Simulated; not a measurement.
# Where H_i (antibonding, by As) puts its levels in the gap of As2Ir (P2_1/c), part 2 of 2

Charge states of H_i (antibonding, by As) in As2Ir (P2_1/c), set against the band edges. Model: a cell of 24 host atoms with 1 H put in.

Place-levels on PBEsol runs: charge-transition levels and formation energies with image-charge correction and potential alignment at the atomic sites; PAW set soft_1.

So far. Step 3 (place-levels, PBEsol, a 2×2×2 shifted mesh): Under PBEsol the gap is 0.76 eV, (+1/0) 0.78 (outside the gap), (0/−1) 0.73 eV; the steps are inverted, so the lowest state changes at (+1/−1) 0.76 eV.

### 5. place-levels, PBEsol, cutoff 250

The energy is taken again at a 2×2×2 shifted mesh, on the same structure.

File qm1.s0/input.yaml:

```yaml
crystal:
  checkpoint: "../qm1.relax.run"
  host: checkpoint
total_charge: -1
basis:
  ecutwfc: 250
  xc_grid: 2
hamiltonian:
  xc: pbesol
  pseudopotentials: { kind: paw, paw: { folder: soft_1 }, xc_functional: pbe }
kpoints:
  mp_grid: { grid: [2, 2, 2], shift: [0.5, 0.5, 0.5] }
scf:
  occupations: { method: fermi_dirac, width: 0.01 }
  max_iter: 60
output:
  forces: true
  eigenvalues: true
  charged_corrections:
    epsilon: [[19.36, 0.0, -0.27], [0.0, 22.36, 0.0], [-0.27, 0.0, 19.19]]
    static_epsilon: [[26.76, 0.0, -0.14], [0.0, 29.56, 0.0], [-0.14, 0.0, 26.81]]
    defect_position: [0.32942, 0.240022, 0.380176]
checkpoint:
  write: "../qm1.s0.run"
  compress: false
  write_wavefunctions: false
  write_every: 100000
```

Elapsed: 6.3 s, on 8 threads of Arm Neoverse V2, shared host; peak memory 1.1 GiB.

File levels.s0.yaml:

```yaml
host:
  run: host.s0.run
  levels_from: { run: edges.s0.run }
states: [qm1.s0.run, q0_M1.s0.run, qp1.s0.run, qm1_M2.s0.run]
geometry_from:
  qm1.s0.run: qm1.relax.run
  q0_M1.s0.run: q0_M1.relax.run
  qp1.s0.run: qp1.relax.run
  qm1_M2.s0.run: qm1_M2.relax.run
  host.s0.run: host.relax.run
```

On the command line:

```console
dft place-levels levels.s0.yaml -- --threads 8 --pin off --max-ram 15073MiB
```

Numbers of over 12 decimals in the logs are rounded to 6 here.

Output:

```text
(+1/0) 0.764 eV above the valence edge, in the conduction band; not on the lower envelope
[...]
(+1/-1) 0.734 eV above the valence edge, in the conduction band: charges between them are lowest nowhere
  edges by pbesol of host.levels_from (edges.s0.run), its mesh sampled to repeats of 30.29 Å (the valence edge +0.333 eV and the conduction edge -0.157 eV from those of the host's own run), gap 0.721 eV; the host is sampled to repeats of 17.16 Å
[... the lines on each state left out ...]
```

It took 0.2 s on 8 threads.

Under PBEsol the gap is 0.72 eV, (+1/0) 0.76 (outside the gap), (0/−1) 0.70 eV.

### 6. Placing the levels, PBEsol, cutoff 350

qm1.s1/input.yaml, as its differences from qm1.s0/input.yaml of step 5:

```diff
@@ -5,3 +5,3 @@
 basis:
-  ecutwfc: 250
+  ecutwfc: 350
   xc_grid: 2
@@ -23,3 +23,3 @@
 checkpoint:
-  write: "../qm1.s0.run"
+  write: "../qm1.s1.run"
   compress: false
```

The job ended after 9.6 s (8 threads; peak memory 1.6 GiB; 72 s of CPU time).

File levels.s1.yaml:

```yaml
host:
  run: host.s1.run
  levels_from: { run: edges.s1.run }
states: [qm1.s1.run, q0_M1.s1.run, qp1.s1.run, qm1_M2.s1.run]
geometry_from:
  qm1.s1.run: qm1.relax.run
  q0_M1.s1.run: q0_M1.relax.run
  qp1.s1.run: qp1.relax.run
  qm1_M2.s1.run: qm1_M2.relax.run
  host.s1.run: host.relax.run
```

On the command line:

```console
dft place-levels levels.s1.yaml -- --threads 8 --pin off --max-ram 15073MiB
```

Output:

```text
(+1/0) 0.781 eV above the valence edge, in the conduction band; not on the lower envelope
[...]
[... the lines on each state left out ...]
```

It took 0.2 s on 8 threads.

Under PBEsol the gap is 0.76 eV, (+1/0) 0.78 (outside the gap), (0/−1) 0.73 eV; the steps are inverted, so the lowest state changes at (+1/−1) 0.75 eV; the stage before (PBEsol) gave a gap of 0.72 eV and levels within 0.02 eV of these.

### 7. Levels against the band edges, PBEsol, cutoff 460

qm1.s2/input.yaml, as its differences from qm1.s1/input.yaml of step 6:

```diff
@@ -5,3 +5,3 @@
 basis:
-  ecutwfc: 350
+  ecutwfc: 460
   xc_grid: 2
@@ -23,3 +23,3 @@
 checkpoint:
-  write: "../qm1.s1.run"
+  write: "../qm1.s2.run"
   compress: false
```

Elapsed: 14 s, on 8 threads; peak memory 2.2 GiB; 1.8 min of CPU time.

File levels.s2.yaml:

```yaml
host:
  run: host.s2.run
  levels_from: { run: edges.s2.run }
states: [qm1.s2.run, q0_M1.s2.run, qp1.s2.run, qm1_M2.s2.run]
geometry_from:
  qm1.s2.run: qm1.relax.run
  q0_M1.s2.run: q0_M1.relax.run
  qp1.s2.run: qp1.relax.run
  qm1_M2.s2.run: qm1_M2.relax.run
  host.s2.run: host.relax.run
```

On the command line:

```console
dft place-levels levels.s2.yaml -- --threads 8 --pin off --max-ram 15073MiB
```

Output:

```text
(+1/0) 0.782 eV above the valence edge, in the conduction band; not on the lower envelope
[...]
[... the lines on each state left out ...]
```

Elapsed: 0.2 s, on 8 threads.

Under PBEsol the gap is 0.76 eV, (+1/0) 0.78 (outside the gap), (0/−1) 0.73 eV; the steps are inverted, so the lowest state changes at (+1/−1) 0.76 eV; the stage before (PBEsol) gave a gap of 0.76 eV and levels within 0.00 eV of these.

### 8. place-levels, PBEsol, cutoff 520

qm1.s3/input.yaml, as its differences from qm1.s2/input.yaml of step 7:

```diff
@@ -5,3 +5,3 @@
 basis:
-  ecutwfc: 460
+  ecutwfc: 520
   xc_grid: 2
@@ -23,3 +23,3 @@
 checkpoint:
-  write: "../qm1.s2.run"
+  write: "../qm1.s3.run"
   compress: false
```

It took 16 s on 8 threads; peak memory 2.6 GiB; 2.1 min of CPU time.

File levels.s3.yaml:

```yaml
host:
  run: host.s3.run
  levels_from: { run: edges.s3.run }
states: [qm1.s3.run, q0_M1.s3.run, qp1.s3.run, qm1_M2.s3.run]
geometry_from:
  qm1.s3.run: qm1.relax.run
  q0_M1.s3.run: q0_M1.relax.run
  qp1.s3.run: qp1.relax.run
  qm1_M2.s3.run: qm1_M2.relax.run
  host.s3.run: host.relax.run
```

On the command line:

```console
dft place-levels levels.s3.yaml -- --threads 8 --pin off --max-ram 15073MiB
```

Output:

```text
(+1/0) 0.782 eV above the valence edge, in the conduction band; not on the lower envelope
[...]
[... the lines on each state left out ...]
```

Wall time 0.2 s (8 threads).

Under PBEsol the gap is 0.76 eV, (+1/0) 0.78 (outside the gap), (0/−1) 0.73 eV; the steps are inverted, so the lowest state changes at (+1/−1) 0.76 eV; the stage before (PBEsol) gave a gap of 0.76 eV and levels within 0.00 eV of these.

### 9. place-levels, PBEsol, cutoff 600

qm1.s4/input.yaml, as its differences from qm1.s3/input.yaml of step 8:

```diff
@@ -5,3 +5,3 @@
 basis:
-  ecutwfc: 520
+  ecutwfc: 600
   xc_grid: 2
@@ -23,3 +23,3 @@
 checkpoint:
-  write: "../qm1.s3.run"
+  write: "../qm1.s4.run"
   compress: false
```

The job ended after 21 s (8 threads; peak memory 3.1 GiB; 2.6 min of CPU time).

File levels.s4.yaml:

```yaml
host:
  run: host.s4.run
  levels_from: { run: edges.s4.run }
states: [qm1.s4.run, q0_M1.s4.run, qp1.s4.run, qm1_M2.s4.run]
geometry_from:
  qm1.s4.run: qm1.relax.run
  q0_M1.s4.run: q0_M1.relax.run
  qp1.s4.run: qp1.relax.run
  qm1_M2.s4.run: qm1_M2.relax.run
  host.s4.run: host.relax.run
```

On the command line:

```console
dft place-levels levels.s4.yaml -- --threads 8 --pin off --max-ram 15073MiB
```

Output:

```text
(+1/0) 0.782 eV above the valence edge, in the conduction band; not on the lower envelope
[...]
[... the lines on each state left out ...]
```

It took 0.19 s on 8 threads.

Under PBEsol the gap is 0.76 eV, (+1/0) 0.78 (outside the gap), (0/−1) 0.73 eV; the steps are inverted, so the lowest state changes at (+1/−1) 0.76 eV; the stage before (PBEsol) gave a gap of 0.76 eV and levels within 0.00 eV of these.

### 10. Levels against the band edges, PBEsol, cutoff 800

qm1.s5/input.yaml, as its differences from qm1.s4/input.yaml of step 9:

```diff
@@ -5,3 +5,3 @@
 basis:
-  ecutwfc: 600
+  ecutwfc: 800
   xc_grid: 2
@@ -23,3 +23,3 @@
 checkpoint:
-  write: "../qm1.s4.run"
+  write: "../qm1.s5.run"
   compress: false
```

It took 32 s on 8 threads; peak memory 4.3 GiB.

File levels.s5.yaml:

```yaml
host:
  run: host.s5.run
  levels_from: { run: edges.s5.run }
states: [qm1.s5.run, q0_M1.s5.run, qp1.s5.run, qm1_M2.s5.run]
geometry_from:
  qm1.s5.run: qm1.relax.run
  q0_M1.s5.run: q0_M1.relax.run
  qp1.s5.run: qp1.relax.run
  qm1_M2.s5.run: qm1_M2.relax.run
  host.s5.run: host.relax.run
```

On the command line:

```console
dft place-levels levels.s5.yaml -- --threads 8 --pin off --max-ram 15073MiB
```

Output:

```text
(+1/0) 0.782 eV above the valence edge, in the conduction band; not on the lower envelope
[...]
[... the lines on each state left out ...]
```

Run time: 0.19 s. Hardware: 8 threads.

Under PBEsol the gap is 0.76 eV, (+1/0) 0.78 (outside the gap), (0/−1) 0.73 eV; the steps are inverted, so the lowest state changes at (+1/−1) 0.76 eV; the stage before (PBEsol) gave a gap of 0.76 eV and levels within 0.00 eV of these.

### 11. Cost and result

Levels between neighbouring charges, in eV above each run's own valence top:

```
                            gap (eV)  (+1/0)  (0/−1)  CPU time a state at this stage (restarts are quicker than cold starts)
PBEsol, 2×2×2 shifted mesh      0.76    0.78    0.73                                                                 2.9 min
             cutoff 250 eV      0.72    0.76    0.70                                                                    96 s
             cutoff 350 eV      0.76    0.78    0.73                                                                 2.4 min
             cutoff 460 eV      0.76    0.78    0.73                                                                 3.5 min
             cutoff 520 eV      0.76    0.78    0.73                                                                 4.1 min
             cutoff 600 eV      0.76    0.78    0.73                                                                 5.3 min
             cutoff 800 eV      0.76    0.78    0.73                                                                   8 min
```

Cost of the single points in the series (mean over the states), on Arm Neoverse V2, shared host:

```
      setting  threads  wall time  peak memory (GiB)  SCF cycles  plane waves
cutoff 250 eV        8       13 s                1.9          10         3735
cutoff 350 eV        8       19 s                2.8          10         6233
cutoff 460 eV        8       27 s                4.0          10         9351
cutoff 520 eV        8       32 s                4.7          10        11243
cutoff 600 eV        8       42 s                5.5          10        13967
cutoff 800 eV        8       65 s                7.9          10        21463
```

### 12. What came out

| Item | Value |
| --- | --- |
| gap of the host | 0.76 eV (PBEsol) |
| level (plus 1/0) | 0.78 eV above the valence top, past the conduction bottom, not a change between lowest states |
| level (0/minus 1) | 0.73 eV above the valence top, not a change between lowest states |
| lowest of the charges placed, just above the valence top (0.02 eV) | +1 |
| lowest of the charges placed, just below the conduction bottom (0.02 eV) | +1 |
| lowest formation energy at mid-gap of the charges run, As-rich | 1.15 eV |
| lowest formation energy at mid-gap of the charges run, Ir-rich | 1.15 eV |

Of the charges placed (−1, 0 and +1), +1 is the lowest from 0.02 eV above the valence top to 0.02 eV below the conduction bottom, a gap of 0.76 eV. (+1/0) and (0/−1) lie 0.02 and 0.03 eV from a band edge, less than the doubt on such levels. Charges above +1 were not placed, so these runs say nothing of levels that involve them. States placed: +1 at 0 μB; 0 at 1 μB; −1 at 0 μB and 2 μB. Other spin states or structures, where not listed, weren't placed. Against the last setting (cutoff 800 eV) the levels differ by up to 0.02 eV at cutoff 250 eV, 0.00 eV at cutoff 350 eV, 0.00 eV at cutoff 460 eV, 0.00 eV at cutoff 520 eV, 0.00 eV at cutoff 600 eV; coarse members of the series are not the defect's levels. At charge −1, 0 and +1 the atom put in ends up to 1.2 Å from its starting place, so the name tells the start alone and the levels can join different sites. H is taken at its element; compounds, which aren't counted here, bound the chemical potentials and would shift these formation energies. Going from one point at (¼, ¼, ¼) to a 2×2×2 shifted mesh moves the levels that carry no band-filling term by up to 0.16 eV and formation energies against the elements by up to 0.34 eV. Keep in mind: the images are only 6.7 Å apart; PBEsol makes the gap too small and tends to spread out bound carriers; spin–orbit coupling, which can matter with heavy atoms, is left out; force components of up to 0.50 eV/Å remain in a run at the final settings.

[Logs are printed without paths, hosts, clocks, repeated set-up lines and the standing remarks that a program may print on its own settings, such as how far it seeks lower states.]

[Hosts, paths, dates, database ids (printed as entryN), source tags and the programs' standing remarks are cut or masked in the printed files.]

[Where a table of states has a column of steps, it counts the stored structures, which are thinned; the runs took as many ionic steps or more.]

[A defect's name tells the site on which it was built; relaxed atoms can leave that site.]

[For some hosts the program warned that the k-mesh of the response run may be too coarse for force constants and the static dielectric constant; such warnings are not shown here.]
